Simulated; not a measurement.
# Band gap of InSe (layers cut from the bulk crystal) from density functionals to GW

Aim: the gap of InSe (layers cut from the bulk crystal) at several levels of theory on one structure, with the time that each takes.

Program: an electronic-structure code. Level of theory: density functionals, hybrids and G0W0, plane waves, PAW. Results are calculated unless marked as measured.

Report form: the programs' logs are mostly left out.

## (1) The starting structure

The cell holds 4 atoms: 2 Se and 2 In. Cell: a = 4.028 Å, b = 4.028 Å, c = 34.000 Å, α = 90.0°, β = 90.0°, γ = 120.0°. It derives from InSe. Vacuum lies along c.

The structure was relaxed with PBE-D3(BJ). At the settings of the band run the largest force is still 0.07 eV/Å. The runs that relaxed it are not among those shown. The default PAW set here is soft_2. Its files were made with PBE. The Coulomb interaction is cut off across the vacuum.

## (2) PBE on the 6×6×1 mesh

Levels along a band path and on the mesh show where this functional puts the band edges.

This step: DFT, PBE, plane waves, PAW.

Contents of input.yaml:

```yaml
crystal:
  lattice:
    - [4.0283608186, 0.0, 0.0]
    - [-2.0141804093, 3.4886628045, 0.0]
    - [0.0, 0.0, 34.0]
  atoms:
    - { symbol: Se, position: [0.3333333333, 0.6666666667, 0.4208345916] }
    - { symbol: In, position: [0.6666666667, 0.3333333333, 0.4589064024] }
    - { symbol: In, position: [0.6666666667, 0.3333333333, 0.5410935976] }
    - { symbol: Se, position: [0.3333333333, 0.6666666667, 0.5791654084] }
  periodic: [true, true, false]
kpoints:
  mp_grid: { grid: [6, 6, 1] }
  band_path:
    path:
      - [0, 0, 0]
      - [0.5, 0, 0]
      - [0.3333333333333, 0.3333333333333, 0]
      - [0, 0, 0]
    npoints: 10
hamiltonian:
  xc: pbe
scf:
  occupations: { method: fermi_dirac, width: 0.02 }
  n_extra_bands: 5
output:
  eigenvalues: true
  forces: true
  stress: true
  write_density: true
  write_potential: true
  elf: true
  volumetric_format: npy
```

Started as:

```
$ dft run input.yaml --threads 3 --pin off --max-ram 92160MiB --backend cuda --events-out ev --progress --plain --runs-dir out --devices 1 --max-vram 13GiB
```

Wall time 11 s (1 × NVIDIA H100 80GB HBM3 (shared by 6 runs) with 3 threads of AMD EPYC 7R13 (Zen 3), shared host); peak memory 1.1 GiB; 14 s of CPU time.

Numbers from this step:

```yaml
filled_bands: 29
gap: 1.622 eV
valence_top_at: k = (0.100, 0.100, 0.000)
conduction_bottom_at: Γ
least_direct_gap: 1.693 eV
cell_height: 34 Å
thickness_between_outer_atoms: 5.383 Å
ionisation_potential_top_face: 5.987 eV
electron_affinity_top_face: 4.365 eV
```

Over mesh and path the gap is 1.622 eV, from k = (0.100, 0.100, 0.000) to k = Γ. The least direct gap found is 1.693 eV, at k = Γ. On the 6×6×1 mesh alone the same run gives 1.625 eV, so that mesh misses an edge of PBE: 1.625 − 1.622 = +0.003 eV.

## (3) PBE+SOC on the 6×6×1 mesh

This run has two-component orbitals with spin-orbit coupling.

This step: DFT, PBE with spin-orbit coupling, plane waves, PAW.

input.yaml, the sections that differ from step 2:

```yaml
kpoints:
  mp_grid: { grid: [6, 6, 1] }
  band_path:
    path:
      - [0.0, 0.0, 0.0]
      - [0.5, 0.0, 0.0]
      - [0.3333333333, 0.3333333333, 0.0]
      - [0.1, 0.1, 0.0]
    npoints: 1
scf:
  occupations: { method: fixed }
  n_extra_bands: 10
magnetization:
  noncollinear: true
  spin_orbit: true
output:
  eigenvalues: true
  forces: true
  stress: true
# crystal, hamiltonian: as in step 2
```

Run time: 10 s. Hardware: 1 × NVIDIA H100 80GB HBM3 (shared by 6 runs) with 3 threads; peak memory 1.2 GiB; 12 s of CPU time.

This step gave:

| Quantity | Value |
| --- | --- |
| gap | 1.600 eV |
| valence top at | k = (0.100, 0.100, 0.000) |
| conduction bottom at | Γ |
| least direct gap | 1.634 eV |
| cell height | 34 Å |
| thickness between outer atoms | 5.383 Å |
| ionisation potential (top face) | 5.957 eV |
| electron affinity (top face) | 4.357 eV |

Over mesh and listed points the gap is 1.600 eV, from k = (0.100, 0.100, 0.000) to k = Γ. The least direct gap found is 1.634 eV, at k = Γ. On the 6×6×1 mesh alone the same run gives 1.606 eV, so that mesh misses an edge of PBE+SOC: 1.606 − 1.600 = +0.006 eV. PBE+SOC against PBE: 1.600 − 1.622 = −0.022 eV, with the same mesh, set of files (read in its fully relativistic form for the spin-orbit run) and cutoff, and both edges at the same k points. The spin-orbit run sees mesh and listed points alone, so its gap is an upper bound: the coupling can move an edge off these points, the more so as this crystal has no centre of inversion, and the change over the zone, its sign included where it is small, is not known.

## (4) HSE06 on the 6×6×1 mesh

HSE06 mixes in a quarter of exact exchange at short range.

This step: DFT, HSE06, plane waves, PAW.

Edit input.yaml of step 3 so:

```diff
@@ -21,12 +21,7 @@
 hamiltonian:
-  xc: pbe
+  xc: hse06
 scf:
   occupations: { method: fixed }
-  n_extra_bands: 10
-magnetization:
-  noncollinear: true
-  spin_orbit: true
+  n_extra_bands: 5
 output:
   eigenvalues: true
-  forces: true
-  stress: true
```

It took 36 s on 1 × NVIDIA H100 80GB HBM3 (shared by 6 runs) with 3 threads; peak memory 1.8 GiB; 48 s of CPU time.

Numbers from this step:

* gap: 2.404 eV
* valence top at: k = (0.100, 0.100, 0.000)
* conduction bottom at: Γ
* least direct gap: 2.460 eV
* ionisation potential (top face): 6.537 eV
* electron affinity (top face): 4.134 eV
* exact-exchange fraction: 0.25

Over mesh and listed points the gap is 2.404 eV, from k = (0.100, 0.100, 0.000) to k = Γ. The least direct gap found is 2.460 eV, at k = Γ. On the 6×6×1 mesh alone the same run gives 2.406 eV, so that mesh misses an edge of HSE06: 2.406 − 2.404 = +0.002 eV. HSE06 against PBE: 2.404 − 1.622 = +0.782 eV, with the same mesh, files and cutoff, and both edges at the same k points.

## (5) G0W0@PBE, 6×6×1 mesh, 635 empty bands, screening to 70 eV

G0W0 replaces the xc potential by a self-energy built once from the orbitals of the start. Levels are corrected in the window of bands that the input names, at points of the mesh.

This step: G0W0 on PBE, plane waves, PAW.

Edit input.yaml of step 4 so:

```diff
@@ -13,15 +13,12 @@
   mp_grid: { grid: [6, 6, 1] }
-  band_path:
-    path:
-      - [0.0, 0.0, 0.0]
-      - [0.5, 0.0, 0.0]
-      - [0.3333333333, 0.3333333333, 0.0]
-      - [0.1, 0.1, 0.0]
-    npoints: 1
 hamiltonian:
-  xc: hse06
+  xc: pbe
 scf:
   occupations: { method: fixed }
-  n_extra_bands: 5
-output:
-  eigenvalues: true
+  convergence: { dr2_threshold: 1.0e-10 }
+gw:
+  n_empty_bands: 635
+  ecut_chi: 70.0
+  qp_bands: [v2, c2]
+  qp_kpoints: band_edges
+  screening: { model: contour_deformation }
```

Elapsed: 65 s, on 1 × NVIDIA H100 80GB HBM3 (shared by 6 runs) with 3 threads; peak memory 2.5 GiB; 98 s of CPU time.

Numbers from this step:

```yaml
bands_summed: 664
plane_waves_in_the_screening_matrix: 641
g0w0_gap_over_the_corrected_points: 2.827 eV
k_of_the_valence_top: 0, 0.1667, 0
k_of_the_conduction_bottom: 0, 0, 0
starting_gap_on_the_mesh: 1.625 eV
z_at_the_valence_top: 0.7441
z_at_the_conduction_bottom: 0.7727
least_direct_g0w0_gap_over_the_corrected_points: 2.897 eV
```

Over 6 of 7 irreducible mesh points the G0W0 gap is 2.827 eV, from k = (0.000, 0.167, 0.000) to k = Γ. The PBE gap of this run on the mesh is 1.625 eV. The two states that bound the G0W0 gap lie that far apart at the start, so the correction of the gap is 2.827 − 1.625 = +1.202 eV.

## (6) All levels together

Each gap is the least one over the points named; times are wall times on shared hosts, not benchmarks. A G0W0 time includes the run's own self-consistent start. Runs with listed points see these and the mesh alone, so an edge that moves elsewhere is missed. Rows marked * are further runs, not shown as steps, whose inputs differ from the G0W0 step on the same start in the columns given; solver thresholds can differ too.

```
    level   mesh       files, cutoff  bands summed, screening                          points  gap (eV)            valence top  conduction bottom  least direct gap (eV)  time
      PBE  6×6×1  soft_2 PAW, 420 eV                        -                   mesh and path     1.622  (0.100, 0.100, 0.000)                  Γ                  1.693  11 s
  PBE+SOC  6×6×1  soft_2 PAW, 420 eV                        -          mesh and listed points     1.600  (0.100, 0.100, 0.000)                  Γ                  1.634  10 s
    HSE06  6×6×1  soft_2 PAW, 420 eV                        -          mesh and listed points     2.404  (0.100, 0.100, 0.000)                  Γ                  2.460  36 s
G0W0@PBE*  6×6×1  soft_2 PAW, 420 eV               283, 38 eV  6 of 7 irreducible mesh points     2.813  (0.000, 0.167, 0.000)                  Γ                  2.901  26 s
 G0W0@PBE  6×6×1  soft_2 PAW, 420 eV               664, 70 eV  6 of 7 irreducible mesh points     2.827  (0.000, 0.167, 0.000)                  Γ                  2.897  65 s
```

## (7) Results

* PBE, over mesh and path: 1.622 eV
* PBE+SOC, over mesh and listed points: 1.600 eV
* HSE06, over mesh and listed points: 2.404 eV
* G0W0@PBE (664 bands, 6×6×1), over 6 of 7 irreducible mesh points: 2.827 eV
* known limits: finite bands, screening cutoff and k mesh; no spin-orbit coupling in G0W0; d shells not analysed; screening cutoff under 40 eV in some runs

**Reading.** The rows run from 1.600 eV (PBE+SOC) to 2.827 eV (G0W0@PBE (664 bands, 6×6×1)). They differ in bands and screening cutoff of G0W0 and the points over which the gap was sought as well as in level, so only pairs that share these are like for like. PBE+SOC against PBE: 1.600 − 1.622 = −0.022 eV, with the same mesh, set of files (read in its fully relativistic form for the spin-orbit run) and cutoff, and both edges at the same k points. The spin-orbit run sees mesh and listed points alone, so its gap is an upper bound: the coupling can move an edge off these points, the more so as this crystal has no centre of inversion, and the change over the zone, its sign included where it is small, is not known. HSE06 against PBE: 2.404 − 1.622 = +0.782 eV, with the same mesh, files and cutoff, and both edges at the same k points. G0W0@PBE (664 bands, 6×6×1) moves the gap of its own start on the mesh by 2.827 − 1.625 = +1.202 eV, between the same two levels. Over mesh and path, PBE puts the valence top at k = (0.100, 0.100, 0.000), where no G0W0 correction was computed. The G0W0 gap over the whole zone is therefore not known from this run; at its settings it can only be equal to or under the 2.827 eV found, and no correction is carried over from another point. For the start itself the gap is 1.622 eV over mesh and path and 1.625 eV on the mesh of the G0W0 run. What spin-orbit coupling does to the G0W0 levels was not computed, so no sum with the G0W0 gap is formed. For G0W0@PBE: from 283 bands and 38 eV to 664 bands and 70 eV the gap moves by 2.827 − 2.813 = +0.014 eV; bands and screening cutoff rise together, so their parts are not told apart. Two runs can't test a law of convergence, so the limit is not known. The G0W0 runs are scalar-relativistic. One-shot GW is known to converge slowly in bands for compounds with shallow d shells. The cell holds In; the filling of the d shell and its place against the gap were not analysed here. No pair of G0W0 runs that differ in the mesh alone is shown (6×6×1 is a supercell whose nearest images lie 24 Å apart), so the error from the mesh is not known here. G0W0 is shown with one set of atomic data (soft_2 PAW), so the error from the files is not known here. A screening cutoff under 40 eV is crude: G0W0@PBE with 283 bands at 38 eV.

[Paths, hosts, dates, memory and timing lines, banners, echoed tables and standing remarks are left out of the program output.]

[Logs are printed without paths, hosts, clocks, repeated set-up lines and the standing remarks that a program may print on its own settings, such as how far it seeks lower states.]

[Runs of the session that timed out or met a known fault of the program may be left out.]

[Cells called generated may have been cut or substituted from an entry of the Crystallography Open Database or the Materials Project.]

[Hosts, paths, dates, database ids (printed as entryN), source tags and the programs' standing remarks are cut or masked in the printed files.]
